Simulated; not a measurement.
# Optical spectrum of CaH2SO (model structure), level by level

Aim: to see which settings the spectrum of CaH2SO (model structure) depends on, and what each costs. The structure is a model built here, which may or may not match a known phase.

Calculated with an electronic-structure code; DFT, PBE, plane-wave PAW, default files, scalar-relativistic, independent-particle optical response without local fields.

### Step 1. The starting structure

The cell holds 5 atoms: 1 Ca, 1 S, 1 O and 2 H. Its edges and angles: a = 3.929 Å, b = 3.929 Å, c = 33.016 Å, α = 90.0°, β = 90.0°, γ = 120.0°. The O of the upper face replaced by S in a single layer of CaH2O2. Vacuum lies along c. The height across the vacuum is the one that the program set for its solve, not the one typed.

Structure file:

```cif
data_structure
_symmetry_space_group_name_H-M 'P 1'
_symmetry_Int_Tables_number 1
_cell_length_a 3.9295
_cell_length_b 3.9295
_cell_length_c 33.0160
_cell_angle_alpha 90.000
_cell_angle_beta 90.000
_cell_angle_gamma 120.000
_cell_volume 441.49
loop_
_atom_site_label
_atom_site_type_symbol
_atom_site_fract_x
_atom_site_fract_y
_atom_site_fract_z
_atom_site_occupancy
Ca1 Ca 0.66667 0.33333 0.30604 1
S2 S 0.00000 0.00000 0.34417 1
O3 O 0.33333 0.66667 0.26792 1
H4 H 0.00000 0.00000 0.37583 1
H5 H 0.33333 0.66667 0.23626 1
```

### Step 2. Relaxation

The structure was built or cut out here, so it is relaxed before any spectrum is computed.

This step: DFT, PBE, plane-wave PAW, default files, scalar-relativistic, relaxation.

input.yaml

```yaml
crystal:
  lattice:
    - [3.92947, 0.0, 0.0]
    - [-1.964735, 3.40302084, 0.0]
    - [0.0, 0.0, 20.208727]
  atoms:
    - { symbol: Ca, position: [0.66666667, 0.33333333, 0.5] }
    - { symbol: S, position: [0.0, 0.0, 0.56228636] }
    - { symbol: O, position: [0.33333333, 0.66666667, 0.43771364] }
    - { symbol: H, position: [0.0, 0.0, 0.61400983] }
    - { symbol: H, position: [0.33333333, 0.66666667, 0.38599017] }
  periodic: [true, true, false]
kpoints:
  mp_grid: { grid: [8, 8, 1] }
scf:
  occupations: { method: fermi_dirac, width: 0.05 }
hamiltonian:
  xc: pbe
  pseudopotentials: { kind: paw }
output:
  forces: true
  stress: true
relax:
  f_tol: 0.02
  max_steps: 50
  cell: {}
```

Run with:

```bash
dft run input.yaml --threads 4 --pin off --max-ram 8192MiB --backend cpu --events-out ev --progress --plain --runs-dir out
```

Numbers of over 12 decimals in the logs are rounded to 6 here.

Log:

```text
[...]
cell:  # Å, volume = 450.6290 Å³
    - [3.969924, 0.0, 0]
    - [-1.984962, 3.438055, 0]
    - [0, 0, 33.015974]
  atoms:
    - { symbol: Ca, position: [0.666667, 0.333333, 0.297643] }
    - { symbol: S, position: [-2.2204460513182665e-17, 8.881784194933297e-17, 0.343789] }
    - { symbol: O, position: [0.333333, 0.666667, 0.266859] }
    - { symbol: H, position: [-2.2204460513182634e-17, 8.881784194933303e-17, 0.384473] }
    - { symbol: H, position: [0.333333, 0.666667, 0.237459] }
[key lines of the parts left out:]
SCF converged after 8 iterations
Free energy (F): -3322.187288 eV
Fermi energy:    -3.075771 eV
P = ½ c Tr σ = -0.0106 N/m
```

It took 7.3 s on 4 threads of AMD EPYC 9R45, shared host; peak memory 0.65 GiB.

With the open boundary the program solves in a cell lengthened to 33.0 Å along the normal; volumes below are of that cell.

Relaxation path:

```csv
step,energy less that of the first step (eV),largest force component (eV/Å),volume (Å³)
1,0.0000,17.8103,441.49
2,-2.0463,6.1911,443.68
3,-2.4639,1.9696,445.61
4,-2.5125,0.4838,451.47
5,-2.5193,0.0985,450.81
6,-2.5199,0.0082,450.63
7*,-2.5226,0.0087,450.63
```

Relaxation steps marked * repeat the geometry before them on a plane-wave basis chosen anew for their cell, so energy and pressure can jump there.

The run keeps the 6 symmetry operations that it works with, so distortions that break them were not tested.

```csv
cell as run,before,after,change
a (Å),3.929,3.970,+1.0 %
b (Å),3.929,3.970,+1.0 %
```

The atoms that moved most (Å, along periodic axes as changes of fractional coordinates times the final cell, across vacuum about the mean position):

```csv
atom,dx,dy,dz,length
H4,0.000,0.000,0.285,0.285
Ca1,0.000,0.000,-0.277,0.277
H5,0.000,0.000,0.040,0.040
O3,0.000,0.000,-0.035,0.035
S2,0.000,0.000,-0.013,0.013
```

Final coordinates:

```cif
data_structure
_symmetry_space_group_name_H-M 'P 1'
_symmetry_Int_Tables_number 1
_cell_length_a 3.9699
_cell_length_b 3.9699
_cell_length_c 33.0160
_cell_angle_alpha 90.000
_cell_angle_beta 90.000
_cell_angle_gamma 120.000
_cell_volume 450.63
loop_
_atom_site_label
_atom_site_type_symbol
_atom_site_fract_x
_atom_site_fract_y
_atom_site_fract_z
_atom_site_occupancy
Ca1 Ca 0.66667 0.33333 0.29764 1
S2 S 0.00000 0.00000 0.34379 1
O3 O 0.33333 0.66667 0.26686 1
H4 H 0.00000 0.00000 0.38447 1
H5 H 0.33333 0.66667 0.23746 1
```

The relaxation ends with a largest force component of 0.0087 eV/Å.

### Step 3. Spectrum

With the density converged, the vertical transitions are summed over the zone.

This step: DFT, PBE, plane-wave PAW, default files, scalar-relativistic, independent-particle optical response without local fields.

input.yaml

```yaml
crystal:
  lattice:
    - [3.969923911, 0.0, 0.0]
    - [-1.9849619555, 3.438054958, 0.0]
    - [0.0, 0.0, 33.0159741191]
  atoms:
    - { symbol: Ca, position: [0.6666666667, 0.3333333333, 0.2976429779] }
    - { symbol: S, position: [0.0, 0.0, 0.3437894056] }
    - { symbol: O, position: [0.3333333333, 0.6666666667, 0.2668588427] }
    - { symbol: H, position: [0.0, 0.0, 0.3844734574] }
    - { symbol: H, position: [0.3333333333, 0.6666666667, 0.2374587566] }
  periodic: [true, true, false]
kpoints:
  mp_grid: { grid: [8, 8, 1] }
scf:
  occupations: { method: fixed }
hamiltonian:
  xc: pbe
  pseudopotentials: { kind: paw }
output:
  optics:
    e_range: [0, 12]
    de: 0.05
    sigma: 0.1
    nscf_kmesh: { grid: [12, 12, 1] }
    bands: { spectra_wanted_up_to: 12 }
```

Log:

```text
[...]
Crystal: 5 atoms, lattice volume = 450.629 Å³
Basis set: ecut = 420 eV, 8883 PW (Γ)
Bands: 17, of which v1, the nominal top of the filled ones, is band 12 counted from 1 (11 counted from 0)
[...]
k-points: 10 of 64 (time reversal used)
[...]
SCF 1 converged in 13 iterations: F = -3322.187426 eV  dr2 = 1.13e-12
[...]
SCF converged after 13 iterations
Free energy (F): -3322.187426 eV
[...]
Fermi energy:    -4.064543 eV
[...]
(head of the table of spectra)
# eps_inf(xx yy zz) = 1.416967 1.416967 1.407924
# eps_inf_bands = all
# eps_inf_summed_bands(xx yy zz) = 1.401984 1.401984 1.396851
# eps_inf_completed(xx yy zz) = 1.416967 1.416967 1.407924
# k_sum = mesh_cells
# eps2_relative_error = 0.0009
# eps_inf_relative_error = 0.0049
# f_sum_n_eff(xx yy zz) = 14.421694 14.421694 15.852623 of n_electrons = 24.000000
# f_sum_n_eff_momentum_only(xx yy zz) = 15.595299 15.595299 17.252151
# n_bands = 68
# n_bands_set_by = photon_energy
# valid_up_to_ev = 16.629521
# evaluated_top_ev = 57.700000
# all_electron_strengths = true
# band_completion = completed
# lanczos_steps = 8
# wanted_up_to_ev = 12.000000
# change_inside_cells = 0.0004 (estimated)
```

It took 19 s on 4 threads; peak memory 1.4 GiB.

Read-outs, printed or worked out from the files:

- static polarisability along x: 1.096 Å
- onset (0.5 % absorbance, or the direct gap if higher): 4.162 eV
- strongest absorbance peak: 11.09 eV
- peak absorbance: 10.61 %
- least direct gap on the mesh: 1.920 eV
- bands summed: 68
- spectra valid up to: 16.63 eV
- program's estimate of the k-sum error in Im epsilon: 0.09 %
- electrons in the f-sum: 14.42

The absorbance of the free sheet, E ∥ x or y has structure finer than the step of the table below, so its rows give means over 0.5 eV, whole bins alone (the curve runs from 0 to 12 eV). Peaks (eV: height): 5.55: 5.57, 7.30: 8.35, 9.15: 10.4, 11.10: 10.6.

The absorbance of the free sheet, E ∥ x or y by photon energy; means over each step:

```csv
photon energy (eV),"absorbance of the free sheet, E ∥ x or y (%)"
1.5,1.5e-4
2.0,0.163
2.5,0.118
3.0,0.0698
3.5,0.0861
4.0,0.284
4.5,3.24
5.0,3.67
5.5,5.06
6.0,4.34
6.5,4.87
7.0,6.03
7.5,6.67
8.0,5.38
8.5,5.87
9.0,9.78
9.5,7.46
10.0,6.00
10.5,5.00
11.0,8.51
11.5,7.74
```

### Step 4. Functional LDA

The cell stays as it is, so only the potential changes with the functional.

This step: DFT, LDA, plane-wave PAW, default files, scalar-relativistic, independent-particle optical response without local fields.

Edit input.yaml of step 3 so:

```diff
@@ -17,3 +17,3 @@
 hamiltonian:
-  xc: pbe
+  xc: lda
   pseudopotentials: { kind: paw }
```

Log:

```text
[...]
Crystal: 5 atoms, lattice volume = 450.629 Å³
Basis set: ecut = 420 eV, 8883 PW (Γ)
Bands: 17, of which v1, the nominal top of the filled ones, is band 12 counted from 1 (11 counted from 0)
[...]
k-points: 10 of 64 (time reversal used)
[...]
SCF 1 converged in 11 iterations: F = -3232.534248 eV  dr2 = 6.98e-12
[...]
SCF converged after 11 iterations
Free energy (F): -3232.534248 eV
[...]
Fermi energy:    -4.183226 eV
[...]
(head of the table of spectra)
# eps_inf(xx yy zz) = 1.447968 1.447968 1.423931
# eps_inf_bands = all
# eps_inf_summed_bands(xx yy zz) = 1.433268 1.433268 1.412991
# eps_inf_completed(xx yy zz) = 1.447968 1.447968 1.423931
# k_sum = mesh_cells
# eps2_relative_error = 0.0011
# eps_inf_relative_error = 0.0048
# f_sum_n_eff(xx yy zz) = 14.473539 14.473539 15.853000 of n_electrons = 24.000000
# f_sum_n_eff_momentum_only(xx yy zz) = 15.739232 15.739232 17.343464
# n_bands = 67
# n_bands_set_by = photon_energy
# valid_up_to_ev = 16.482985
# evaluated_top_ev = 57.200000
# all_electron_strengths = true
# band_completion = completed
# lanczos_steps = 8
# wanted_up_to_ev = 12.000000
# change_inside_cells = 0.0004 (estimated)
```

It took 19 s on 4 threads; peak memory 1.4 GiB; 69 s of CPU time.

Numbers from this step:

```
static polarisability along x                         : 1.177 Å
onset (0.5 % absorbance, or the direct gap if higher) : 4.008 eV
strongest absorbance peak                             : 10.96 eV
peak absorbance                                       : 10.42 %
least direct gap on the mesh                          : 1.863 eV
bands summed                                          : 67
spectra valid up to                                   : 16.48 eV
program's estimate of the k-sum error in Im epsilon   : 0.11 %
electrons in the f-sum                                : 14.47
```

The runs together. Absorbance of the free sheet against photon energy; read off at these points:

```csv
photon energy (eV),base run (%),functional LDA (%)
1.500,0,0
1.750,0.00242,0.0209
2.000,0.250,0.320
2.250,0.176,0.199
2.500,0.112,0.132
2.750,0.0806,0.0996
3.000,0.0665,0.0857
3.250,0.0762,0.0845
3.500,0.0853,0.108
3.750,0.0958,0.183
4.000,0.190,0.466
4.250,0.843,4.18
4.500,4.23,3.3
4.750,3.54,3.98
5.000,3.60,4.40
5.250,4.04,5.46
5.500,5.54,5.53
5.550,5.57,5.41
5.750,4.96,3.74
6.000,3.68,4.67
6.250,4.88,5.25
6.500,5.16,5.43
6.750,4.28,4.86
7.000,6.35,7.22
7.250,7.87,8.31
7.300,8.35,7.57
7.500,6.42,5.43
7.750,4.68,4.66
8.000,5.68,6.00
8.100,6.03,6.29
8.250,5.66,5.90
8.500,5.36,6.84
8.750,7.73,9.27
9.000,9.95,8.88
9.150,10.4,8.42
9.250,9.90,9.03
9.350,9.27,9.83
9.500,6.94,6.68
9.750,6.07,6.74
10.000,5.94,6.13
10.250,5.06,4.23
10.500,4.93,5.85
10.750,5.70,7.50
10.950,7.92,10.4
11.000,9.28,10.3
11.100,10.6,9.73
11.250,10.1,8.43
11.500,7.54,5.75
11.750,4.87,4.21
12.000,5.03,4.97
```

The static polarisability goes from 1.10 to 1.18 Å, the least direct gap goes from 1.92 to 1.86 eV and the onset goes from 4.16 to 4.01 eV, at about the same cost.

### Step 5. Biaxial strain, x -4.0 %, y -4.0 %

How does the response follow a deformation of the cell?

This step: DFT, PBE, plane-wave PAW, default files, scalar-relativistic, independent-particle optical response without local fields.

Edit input.yaml of step 4 so:

```diff
@@ -2,4 +2,4 @@
   lattice:
-    - [3.969923911, 0.0, 0.0]
-    - [-1.9849619555, 3.438054958, 0.0]
+    - [3.8111269545, 0.0, 0.0]
+    - [-1.9055634773, 3.3005327597, 0.0]
     - [0.0, 0.0, 33.0159741191]
@@ -17,3 +17,3 @@
 hamiltonian:
-  xc: lda
+  xc: pbe
   pseudopotentials: { kind: paw }
```

Log:

```text
[...]
Crystal: 5 atoms, lattice volume = 415.300 Å³
Basis set: ecut = 420 eV, 8103 PW (Γ)
Bands: 17, of which v1, the nominal top of the filled ones, is band 12 counted from 1 (11 counted from 0)
[...]
k-points: 10 of 64 (time reversal used)
[...]
SCF 1 converged in 13 iterations: F = -3322.103379 eV  dr2 = 8.81e-13
[...]
SCF converged after 13 iterations
Free energy (F): -3322.103379 eV
[...]
Fermi energy:    -3.749519 eV
[...]
(head of the table of spectra)
# eps_inf(xx yy zz) = 1.444938 1.444938 1.441865
# eps_inf_bands = all
# eps_inf_summed_bands(xx yy zz) = 1.429420 1.429420 1.430271
# eps_inf_completed(xx yy zz) = 1.444938 1.444938 1.441865
# k_sum = mesh_cells
# eps2_relative_error = 0.0010
# eps_inf_relative_error = 0.0056
# f_sum_n_eff(xx yy zz) = 14.482138 14.482138 15.885858 of n_electrons = 24.000000
# f_sum_n_eff_momentum_only(xx yy zz) = 15.652822 15.652822 17.298845
# n_bands = 66
# n_bands_set_by = photon_energy
# valid_up_to_ev = 16.677524
# evaluated_top_ev = 57.850000
# all_electron_strengths = true
# band_completion = completed
# lanczos_steps = 7
# wanted_up_to_ev = 12.000000
# change_inside_cells = 0.0004 (estimated)
```

It took 17 s on 4 threads; peak memory 1.6 GiB.

Numbers from this step:

| Quantity | Value |
| --- | --- |
| static polarisability along x | 1.169 Å |
| onset (0.5 % absorbance, or the direct gap if higher) | 4.022 eV |
| strongest absorbance peak | 11.43 eV |
| peak absorbance | 12.57 % |
| least direct gap on the mesh | 1.620 eV |
| bands summed | 66 |
| spectra valid up to | 16.68 eV |
| program's estimate of the k-sum error in Im epsilon | 0.1 % |
| electrons in the f-sum | 14.48 |

The atoms keep their fractional positions in the strained cell; they aren't relaxed.

The absorbance of the free sheet has structure finer than the step of the table below, so its rows give means over 0.25 eV, whole bins alone (the curve runs from 0 to 12 eV). Peaks (eV: height): base run 5.550: 5.57, 7.300: 8.35, 9.150: 10.4, 11.100: 10.6; biaxial strain, x -4.0 %, y -4.0 % 5.550: 5.64, 7.500: 8.91, 9.350: 10.4, 11.450: 12.5.

The runs together. The absorbance of the free sheet by photon energy; means over each step:

```csv
photon energy (eV),base run (%),"biaxial strain, x -4.0 %, y -4.0 % (%)"
1.25,0,1.5e-5
1.50,0,0.0363
1.75,0.0167,0.195
2.00,0.209,0.133
2.25,0.179,0.0853
2.50,0.114,0.0636
2.75,0.0815,0.0559
3.00,0.0672,0.0655
3.25,0.0762,0.0682
3.50,0.0858,0.105
3.75,0.0997,0.224
4.00,0.220,0.509
4.25,1.17,2.62
4.50,3.82,3.60
4.75,3.52,3.22
5.00,3.63,3.85
5.25,4.12,4.17
5.50,5.33,5.17
5.75,4.83,5.09
6.00,3.99,4.12
6.25,4.97,4.13
6.50,5.04,3.96
6.75,4.44,3.96
7.00,6.16,4.80
7.25,7.76,6.69
7.50,6.64,8.45
7.75,4.92,7.04
8.00,5.55,6.07
8.25,5.61,5.47
8.50,5.55,6.05
8.75,7.93,5.73
9.00,10.0,7.40
9.25,9.84,10.0
9.50,7.19,9.66
9.75,6.14,8.93
10.00,6.05,8.57
10.25,5.06,8.45
10.50,4.91,6.62
10.75,5.85,4.92
11.00,8.95,5.68
11.25,10.1,8.62
11.50,7.69,11.0
11.75,5.24,8.91
```

The static polarisability goes from 1.10 to 1.17 Å, the least direct gap goes from 1.92 to 1.62 eV and the onset goes from 4.16 to 4.02 eV, at about the same cost.

### Step 6. Another setting tried

In this try the input is made faulty on purpose, to show what that does.

Edit input.yaml of step 5 so:

```diff
@@ -2,4 +2,4 @@
   lattice:
-    - [3.8111269545, 0.0, 0.0]
-    - [-1.9055634773, 3.3005327597, 0.0]
+    - [3.969923911, 0.0, 0.0]
+    - [-1.9849619555, 3.438054958, 0.0]
     - [0.0, 0.0, 33.0159741191]
@@ -16,2 +16,3 @@
   occupations: { method: fixed }
+  max_iter: 60
 hamiltonian:
@@ -26 +27,3 @@
     bands: { spectra_wanted_up_to: 12 }
+basis:
+  ecutwfc: 90
```

Log:

```text
Warning: basis.ecutwfc = 90 eV is below the records' recommended 420 eV, and the density's cutoff is lower with it unless basis.ecutrho_ratio is high enough to keep the records' density cutoff: compare with a run at a higher cutoff
Warning: basis.ecutrho_ratio 4 (ecutrho = 360 eV, dense FFT grid 15×15×108): the grid does not resolve the core-correction charge of S (measure 2.52 e/Å^2.5), O (0.77), Ca (0.65); warned from 0.08. The energy and each atom's force then go with where the atoms sit on the grid: [figures from the program's tests cut] If this deck is also warned that a cutoff or its ratio is below what is recommended, mend that before an [...]
[...]
Crystal: 5 atoms, lattice volume = 450.629 Å³
Basis set: ecut = 90 eV, 825 PW (Γ)
Bands: 17, of which v1, the nominal top of the filled ones, is band 12 counted from 1 (11 counted from 0)
Symmetry: 6 space group operations
[...]
k-points: 10 of 64 (time reversal used)
[...]
SCF iter   1: F=—  HF=-3237.378840 eV  |F-HF|=—  |Δ(HF+E_count)|=         —  Δρ=1.50e-1  dr2=1.28e2  ethr=1.77e-3  ⟨swp⟩=5.9  Hψ=900  notcnv=0  defer=28
[...]
SCF iter  14: F=-3199.287264 eV  HF=-3199.287264 eV  |F-HF|=4.55e-13  |Δ(HF+E_count)|=  2.05e-11  Δρ=7.44e-9  dr2=6.55e-13  ethr=1.00e-12  ⟨swp⟩=16.1  Hψ=1251  notcnv=0
SCF 1 converged in 14 iterations: F = -3199.287264 eV  dr2 = 6.55e-13
[...]
NSCF: frozen V_eff on 19 k-points
[...]
output.optics: what the bands over the 67 summed would add to eps1, eps2 and the energy-loss function is held between a lower and an upper bound (2 Lanczos steps). eps1, eps2 and their loss function (loss_summed_bands) are given on every row as the summed bands alone make them. Along an axis, on a row where the two bounds hold the loss function to about 1 % of the greater of itself and 0.5 % of |1/eps|, its cell (loss_completed) is given, with the completed eps1 and eps2 that it is formed of (a cell that is left empty reads nan in the table and null in the record). The two bounds hold it so along every axis on all 241 rows up to 12.000 eV. [rest of the remark cut]
SCF converged after 14 iterations
Free energy (F): -3199.287264 eV
[...]
Internal energy: -3199.287264 eV  (E = F + TS)
E sigma→0 (E₀):  -3199.287264 eV
Fermi energy:    -5.464558 eV
[...]
--- Band table (eV; the first three rows and the last of 10) ---
  k-point 0: bands = [... 8 lower, -7.6087, -7.6087, -5.4646, -5.4646, -3.8410, -1.9615 (-1.9817°), -1.2842, -0.7387, ... 1 higher]
  k-point 1: bands = [... 8 lower, -7.9332, -7.6010, -6.2858, -5.7551, -3.4054, -1.8194 (-1.8342°), -1.1037, -0.5145, ... 1 higher]
  k-point 2: bands = [... 8 lower, -8.2796, -7.5577, -7.1110, -6.0087, -2.5825, -1.4470 (-1.4500°), -0.5705, -0.2565, ... 1 higher]
  k-point 9: bands = [... 8 lower, -9.3410, -8.7284, -7.4792, -6.9870, -0.8533, -0.1151, 0.2461, 1.0147, ... 1 higher]
  ° read free of the cell's end (the report's vacuum.weakly_bound_levels)
```

It took 3.6 s on 4 threads; peak memory 0.72 GiB.

Reading the cycles: dr2 is the Hartree energy of the density residual (eV), the measure of convergence; HF is the Harris–Foulkes estimate of the energy, which meets the free energy F at convergence.

The run finished. A setting was moved off its sound value on purpose, so it serves as a test and not as the result.

The fault put into the input: a cutoff far too low (basis = {"ecutwfc": 90}).

The cure is to go back to the base run's input.

The static polarisability goes from 1.10 to 1.25 Å, the least direct gap goes from 1.92 to 1.62 eV and the onset goes from 4.16 to 1.62 eV, in 19 % of the base run's time.

The absorbance of the free sheet has structure finer than the step of the table below, so its rows give means over 0.5 eV, whole bins alone (the curve runs from 0 to 12 eV). Peaks (eV: height): sound run 5.55: 5.57, 7.30: 8.35, 9.15: 10.4, 11.10: 10.6; this run 6.35: 8.25, 9.55: 7.26, 10.75: 9.05, 11.40: 7.29.

The runs together. Absorbance of the free sheet against photon energy; means over each step:

```csv
photon energy (eV),sound run (%),this run (%)
1.0,0,0
1.5,1.5e-4,0.249
2.0,0.163,0.752
2.5,0.118,0.604
3.0,0.0698,0.423
3.5,0.0861,0.395
4.0,0.284,0.791
4.5,3.24,1.05
5.0,3.67,3.05
5.5,5.06,3.87
6.0,4.34,6.61
6.5,4.87,7.36
7.0,6.03,5.76
7.5,6.67,5.26
8.0,5.38,4.91
8.5,5.87,5.22
9.0,9.78,6.00
9.5,7.46,6.48
10.0,6.00,7.06
10.5,5.00,8.44
11.0,8.51,6.94
11.5,7.74,6.91
```

(Part 1 of 2 ends here.)

[Logs are printed without paths, hosts, clocks, repeated set-up lines and the standing remarks that a program may print on its own settings, such as how far it seeks lower states.]

[Hosts, paths, dates, database ids (printed as entryN), source tags and the programs' standing remarks are cut or masked in the printed files.]
